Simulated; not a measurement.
# The antisite Al_N in AlN (F-43m) at charge 0, part 2 of 2

How does the lattice of AlN (F-43m) respond to Al_N at charge 0, and which states lie at the filling edge? The model is a cell of 54 host atoms with 1 N taken out and 1 Al put in.

Plane-wave PAW DFT, r2SCAN; relaxation and single points of a defect supercell.

So far: Set-up; Geometry, r2SCAN.

## (3) Single point on the relaxed structure

Level of this step: plane-wave PAW DFT, r2SCAN; single point of a neutral defect supercell on the structure relaxed with r2SCAN; PAW set soft_1.

Defect states can disperse in a cell of this size, so the energy is taken again at a 2×2×2 shifted mesh, on the relaxed structure. This run also reports how far each state near the gap is spread.

The sampling is now a 2×2×2 shifted mesh.

The input, q0.point/input.yaml:

```yaml
crystal:
  checkpoint: "../q0.relax_smeared.run"
  host: checkpoint
basis:
  ecutwfc: 500
  xc_grid: 2
hamiltonian:
  xc: r2scan
  pseudopotentials: { kind: paw, paw: { folder: soft_1 } }
kpoints:
  mp_grid: { grid: [2, 2, 2], shift: [0.5, 0.5, 0.5] }
scf:
  occupations: { method: fermi_dirac, width: 0.01 }
  max_iter: 80
output:
  forces: true
  eigenvalues: true
  charged_corrections:
    epsilon: 4.64
    static_epsilon: 8.51
    defect_position: [0.416667, 0.416667, 0.416667]
  eigenstates: { localisation: true }
  populations: true
  band_densities: [{ bands: [v1, v1] }, { bands: [c1, c1] }]
  write_density: true
  write_potential: true
  volumetric_format: npy
checkpoint:
  read: "../q0.relax_smeared.run"
  write: "../q0.point.run"
  compress: false
  write_wavefunctions: false
  write_every: 100000
```

The run is started by

```
dft run input.yaml --threads 4 --pin off --max-ram 7536MiB --backend cpu --events-out ev --progress --plain --runs-dir out
```

Numbers of over 12 decimals in the logs are rounded to 6 here.

Output:

```text
[...]
crystal.checkpoint: the structure is that of <dir>, a `relax` run, at its step 22: its result, under r2scan at a charge of 0 e; 54 atoms read, 0 with a starting moment; crystal.structure_sha256 for this input is
[...]
Crystal: 54 atoms, lattice volume = 563.102 Å³
Basis set: ecut = 500 eV, 14331 PW (Γ), exchange–correlation on 144×144×144 points (8 copies of the dense FFT grid, shifted against one another)
Bands: 161, of which v1, the nominal top of the filled ones, is band 107 counted from 1 (106 counted from 0)
Symmetry: 1 space group operations
[...]
k-points: 4 of 8 (time reversal used)
[...]
Stability of the state it starts from, as read at its close in the unpolarized treatment: not read negative (Ritz values of 1 − χ₀K, real part plus size of imaginary part, from 0.99 to 1.3, by its mixing steps under no symmetry)
[...]
SCF iter   7: F=-25210.189814 eV  HF=-25210.189814 eV  |F-HF|=2.70e-8  |Δ(HF+E_count)|=   1.54e-7  Δρ=3.61e-6  dr2=6.53e-8  dr2_τ=9.08e-9  ethr=4.67e-11  ⟨swp⟩=17.0  Hψ=4653  notcnv=0
SCF 1 converged in 7 iterations: F = -25210.189814 eV  dr2 = 6.53e-8
[...]
SCF converged after 7 iterations
Free energy (F): -25210.189814 eV
[...]
Internal energy: -25210.189814 eV  (E = F + TS)
E sigma→0 (E₀):  -25210.189814 eV
Fermi energy:    10.339144 eV
[...]
--- Forces (eV/Å), atoms counted from 1 ---
  atom   1  Al     0.04685785     0.03157152     0.02875081
  atom   2  N     -0.04676228     0.00381473    -0.00186992
  [... 9 atoms left out ...]
  atom  12  N     -0.08595314     0.00481933    -0.05944503
  [... 14 atoms left out ...]
  atom  27  Al    -0.01043315     0.03043949     0.04864051
  atom  28  Al     0.05603686    -0.05697925     0.01162180
  atom  29  Al     0.09594012     0.05460972     0.05492888
  [... 2 atoms left out ...]
  atom  32  N     -0.10236808    -0.05692618    -0.06722328
  atom  33  Al     0.04391936    -0.00040655     0.14670621
  [... 6 atoms left out ...]
  atom  40  N      0.00126009     0.06510263    -0.02735714
  [... 3 atoms left out ...]
  atom  44  N     -0.03027301     0.06278309    -0.05135272
  atom  45  Al    -0.00234271    -0.10738349    -0.02941127
  atom  46  N     -0.04747807    -0.06561740    -0.04964631
  [... 8 atoms left out ...]
  max |Σ_I F_I| component: 1.03e-2 eV/Å
--- Band table (eV) ---
[...]
[... further k-points left out ...]
--- Löwdin populations: 54 sites ---
  site symbol       q [e]
     0     Al      1.8840
     1      N      6.0450
  [... 9 atoms left out ...]
    11      N      5.9464
  [... 14 atoms left out ...]
    26     Al      2.1704
    27     Al      3.1671
    28     Al      2.1568
  [... 2 atoms left out ...]
    31      N      6.0566
    32     Al      2.1724
  [... 6 atoms left out ...]
    39      N      6.0465
  [... 3 atoms left out ...]
    43      N      6.0123
    44     Al      2.0536
    45      N      6.0499
  [... 8 atoms left out ...]
  spilling = 0.008437 (of n_electrons = 214.000000)
--- Band densities, each state counted as filled ---
  window                                       electrons  max residual (eV)  cut levels
  bands: [v1, v1]                               2.000000             3.0e-9           0
  bands: [c1, c1]                               2.000000             3.1e-4           0
```

Elapsed: 1.7 min, on 4 threads of AMD EPYC 7571, shared host; peak memory 2.6 GiB; 6.1 min of CPU time.

Under r2SCAN at a 2×2×2 shifted mesh the largest force component on this structure is 0.18 eV/Å, so it isn't at rest in these settings.

From eigenstates.tsv, first k-point; energies on the run's zero. The participation number counts the atoms that a state is spread over, of 54; bands count from 0.

| spin | band | energy (eV) | occupation | participation | largest share on | share |
| --- | --- | --- | --- | --- | --- | --- |
| both | 101 | 6.509 | 2.00 | 25.5 | N30 | 0.09 |
| both | 102 | 6.567 | 2.00 | 24.0 | N22 | 0.09 |
| both | 103 | 6.657 | 2.00 | 21.2 | N36 | 0.10 |
| both | 104 | 6.705 | 2.00 | 27.0 | N38 | 0.07 |
| both | 105 | 9.680 | 2.00 | 9.7 | Al28 | 0.23 |
| both | 106 | 9.937 | 2.00 | 8.3 | Al28 | 0.27 |
| both | 107 | 11.373 | 0.00 | 14.3 | Al28 | 0.17 |
| both | 108 | 11.531 | 0.00 | 41.9 | Al33 | 0.05 |
| both | 109 | 11.645 | 0.00 | 38.3 | Al29 | 0.08 |
| both | 110 | 11.928 | 0.00 | 48.0 | Al27 | 0.04 |
| both | 111 | 12.156 | 0.00 | 44.4 | Al27 | 0.05 |

Under r2SCAN at the first k-point of a 2×2×2 shifted mesh, the highest filled state is spread over 8 of 54 atoms, and the lowest empty one, 1.44 eV above it, is spread over 14 of 54 atoms.

Löwdin populations of the atoms near the centre, and their excess over far atoms of the same element, which can also hold differences between inequivalent host sites (the log counts sites from 0):

| atom | distance from the centre (Å) | electrons | excess |
| --- | --- | --- | --- |
| Al28 | 0.93 | 3.167 | 1.276 |
| Al45 | 1.70 | 2.054 | 0.162 |
| Al33 | 2.18 | 2.172 | 0.281 |
| Al27 | 2.20 | 2.170 | 0.279 |
| Al29 | 2.33 | 2.157 | 0.266 |
| N12 | 2.89 | 5.946 | -0.099 |
| N44 | 3.04 | 6.012 | -0.033 |
| N40 | 3.05 | 6.047 | 0.001 |

Smooth density of the highest filled band in the ac plane at fractional y = 0.417, through the centre, with atoms of N and Al within 0.45 Å of it.

Ten steps, logarithmic in the rise over the least value, from '_' (0.00 Å⁻³) to '@' (0.12 Å⁻³), each cell a mean:
```
________________..::--==--..________________________
....____________..::----::..______________________..
..::....________..--==--::..________________________
..::::::..______..::++++==::..__________________....
::::==--::______::--++##**--..________..::______..::
--==++++--______..==####++--..______..::--::____..::
--==****==....::..::**##**::________..::....____..::
::--====--..::====--::====--..________..__________..
........::::--++****++--......______________________
..____..------++**####**==::________________________
::::__::==++==--++######**==::________________..____
::++==::==****----++####**++==::..::..........::::..
==**%%++--##%%##++==++******++--::====--==::::--====
####@@@@==++%%@@%%##====++**++==::==**++**==----++**
##%%%%@@**--##@@@@%%##==--==++==::::++**++++----==**
****==****--++%%@@@@%%**--::--==--..::------::::--++
====::..----::++##%%##**==::::::::..__............--
::::..__..::..::==++**++==--........______________..
__..______........::------::..______________________
______________..::----::......______________________
__....__________..--****--__________....____________
__....__________..::++##++--..______......__________
__::::..________::==****==--..________....__________
____....________::--++**==....______________________
```
Columns run along a (9.3 Å), rows up along c (9.3 Å). Atoms in or near the plane, at fractional coordinates: N at (0.08, 0.08), N at (0.07, 0.41), N at (0.11, 0.73), N at (0.42, 0.08), Al at (0.30, 0.49), N at (0.43, 0.77), N at (0.75, 0.09), N at (0.74, 0.42), N at (0.76, 0.75).

Smooth density of the lowest empty band in the ac plane at fractional y = 0.417, through the centre, with atoms of N and Al within 0.45 Å of it.

Values in Å⁻³, 13 rows by 16 columns, each cell a mean:
```
0.01 0.00 0.00 0.00 0.00 0.00 0.00 0.00 0.00 0.00 0.00 0.00 0.00 0.01 0.02 0.02
0.02 0.00 0.00 0.00 0.00 0.00 0.00 0.00 0.00 0.00 0.00 0.00 0.00 0.00 0.02 0.03
0.02 0.01 0.01 0.00 0.00 0.00 0.01 0.01 0.00 0.00 0.00 0.00 0.00 0.00 0.00 0.01
0.00 0.03 0.15 0.02 0.00 0.00 0.01 0.01 0.00 0.00 0.00 0.00 0.01 0.00 0.00 0.00
0.00 0.01 0.05 0.01 0.02 0.03 0.01 0.00 0.00 0.00 0.00 0.00 0.00 0.00 0.00 0.00
0.00 0.00 0.01 0.01 0.02 0.04 0.02 0.00 0.00 0.00 0.00 0.00 0.00 0.00 0.00 0.00
0.00 0.01 0.01 0.03 0.02 0.01 0.01 0.01 0.01 0.00 0.00 0.01 0.00 0.00 0.00 0.00
0.01 0.04 0.02 0.01 0.02 0.01 0.02 0.04 0.05 0.02 0.01 0.03 0.01 0.01 0.01 0.01
0.01 0.01 0.01 0.00 0.01 0.01 0.02 0.05 0.09 0.06 0.01 0.00 0.00 0.00 0.00 0.01
0.00 0.00 0.00 0.00 0.00 0.00 0.01 0.02 0.05 0.05 0.02 0.00 0.00 0.00 0.00 0.00
0.00 0.00 0.00 0.00 0.00 0.00 0.00 0.00 0.01 0.01 0.01 0.02 0.01 0.00 0.00 0.00
0.00 0.00 0.00 0.00 0.00 0.00 0.02 0.01 0.00 0.00 0.01 0.05 0.02 0.00 0.00 0.00
0.00 0.00 0.00 0.00 0.00 0.00 0.01 0.00 0.00 0.00 0.00 0.00 0.02 0.01 0.01 0.00
```
Columns run along a (9.3 Å), rows up along c (9.3 Å). Atoms in or near the plane, at fractional coordinates: N at (0.08, 0.08), N at (0.07, 0.41), N at (0.11, 0.73), N at (0.42, 0.08), Al at (0.30, 0.49), N at (0.43, 0.77), N at (0.75, 0.09), N at (0.74, 0.42), N at (0.76, 0.75).

Valence density in the ac plane at fractional y = 0.417, through the centre, with atoms of N and Al within 0.45 Å of it. It is the smooth field of the valence electrons, not physical close to the nuclei.

Values in e/Å³, 13 rows by 16 columns, each cell a mean:
```
0.2 0.3 0.4 0.3 0.2 0.2 0.3 0.4 0.3 0.2 0.1 0.2 0.3 0.3 0.2 0.1
0.3 0.3 0.1 0.1 0.2 0.6 0.9 0.4 0.1 0.1 0.4 0.6 0.3 0.1 0.1 0.2
1.0 1.9 0.8 0.2 0.2 0.9 2.8 2.3 0.5 0.2 0.5 2.1 2.1 0.6 0.1 0.2
0.9 2.9 2.6 0.7 0.2 0.4 1.6 2.6 1.2 0.3 0.3 1.6 3.0 1.7 0.4 0.2
0.2 0.8 1.3 0.7 0.3 0.2 0.3 0.5 0.4 0.2 0.1 0.3 0.7 0.7 0.4 0.1
0.3 0.2 0.2 0.3 0.2 0.3 0.3 0.2 0.1 0.2 0.3 0.3 0.2 0.1 0.1 0.2
1.5 1.1 0.3 0.2 0.1 0.1 0.3 0.3 0.2 0.2 0.7 1.8 1.1 0.2 0.1 0.5
2.3 3.2 1.3 0.3 0.3 0.3 0.2 0.3 0.2 0.2 0.6 2.6 3.1 1.1 0.2 0.5
0.6 1.5 1.2 0.4 0.3 0.3 0.3 0.2 0.2 0.1 0.2 0.6 1.3 0.9 0.3 0.2
0.2 0.2 0.2 0.2 0.2 0.2 0.2 0.1 0.1 0.1 0.2 0.2 0.2 0.2 0.2 0.2
0.9 0.7 0.2 0.1 0.2 0.7 0.8 0.3 0.1 0.2 0.6 1.1 0.6 0.1 0.1 0.4
2.0 3.0 1.2 0.2 0.2 1.2 3.0 2.0 0.4 0.2 0.7 2.8 2.7 0.8 0.2 0.4
0.9 2.3 1.9 0.5 0.2 0.5 1.8 2.4 0.9 0.2 0.3 1.2 2.0 1.1 0.3 0.2
```
Columns run along a (9.3 Å), rows up along c (9.3 Å). Atoms in or near the plane, at fractional coordinates: N at (0.08, 0.08), N at (0.07, 0.41), N at (0.11, 0.73), N at (0.42, 0.08), Al at (0.30, 0.49), N at (0.43, 0.77), N at (0.75, 0.09), N at (0.74, 0.42), N at (0.76, 0.75).

From the caveats of place-levels on the r2SCAN run of this state at a 2×2×2 shifted mesh, each cut to its opening words:

- charge 0: its alignment with the host at atomic sites is doubtful: the mean over the far sites moves by +0.0725 eV from their farther parts to their nearer, more than [...]

## (4) Summary of results

```json
{
  "charge": "0",
  "total moment": "none, the run has no spin polarisation",
  "energy over the lowest state of this charge, uncorrected": "0.17 eV",
  "energy gained in the first finished relaxation of this state as set up": "9.19 eV, from the randomly displaced start",
  "largest displacement from the ideal sites": "0.93 Å",
  "neighbours of Al28": "N 2.03, Al 2.17, Al 2.23, Al 2.24, Al 2.59, N 2.65, N 2.71 Å",
  "move of Al28 off its site": "0.93 Å",
  "highest filled state at the first k-point": "spread over 8 of 54 atoms",
  "lowest empty state at the first k-point": "1.44 eV above it, spread over 14 of 54 atoms"
}
```

At charge 0 the cell relaxes by 9.19 eV from its start (a figure that depends in part on that start) in its first finished relaxation; after the last one (r2SCAN) atoms stand up to 0.93 Å from the ideal sites; at the first k-point the highest filled state is spread over 8 of 54 atoms and the lowest empty one lies 1.44 eV above it. place-levels (r2SCAN) holds charge 0 at 2 μB (lowest) and 0 μB (0.17 eV over the lowest), and puts (+1/0) at 2.88 eV (no change of the lowest state) and (0/−1) at 3.71 eV above the valence top, with a gap of 3.92 eV. Another run of this charge, with another spin or start, lies 0.17 eV lower under r2SCAN at a 2×2×2 shifted mesh, a margin that sampling or further relaxation can turn. The energy fell by 9.193 eV from the randomly displaced start; against the sites as typed, Al28 ends farthest off, by 0.93 Å, once the mean shift is taken out. Al28 ends 0.93 Å from where it was put, so the defect's name tells the start alone. Fixed occupations did not converge here, and a width of 0.01 eV did. Keep in mind: r2SCAN makes the gap too small and tends to spread out bound carriers; force components of up to 0.18 eV/Å remain in a run at the final settings.

[Logs are printed without paths, hosts, clocks, repeated set-up lines and the standing remarks that a program may print on its own settings, such as how far it seeks lower states.]

[Hosts, paths, dates, database ids (printed as entryN), source tags and the programs' standing remarks are cut or masked in the printed files.]

[A defect's name tells the site on which it was built; relaxed atoms can leave that site.]

[For some hosts the program warned that the k-mesh of the response run may be too coarse for force constants and the static dielectric constant; such warnings are not shown here.]
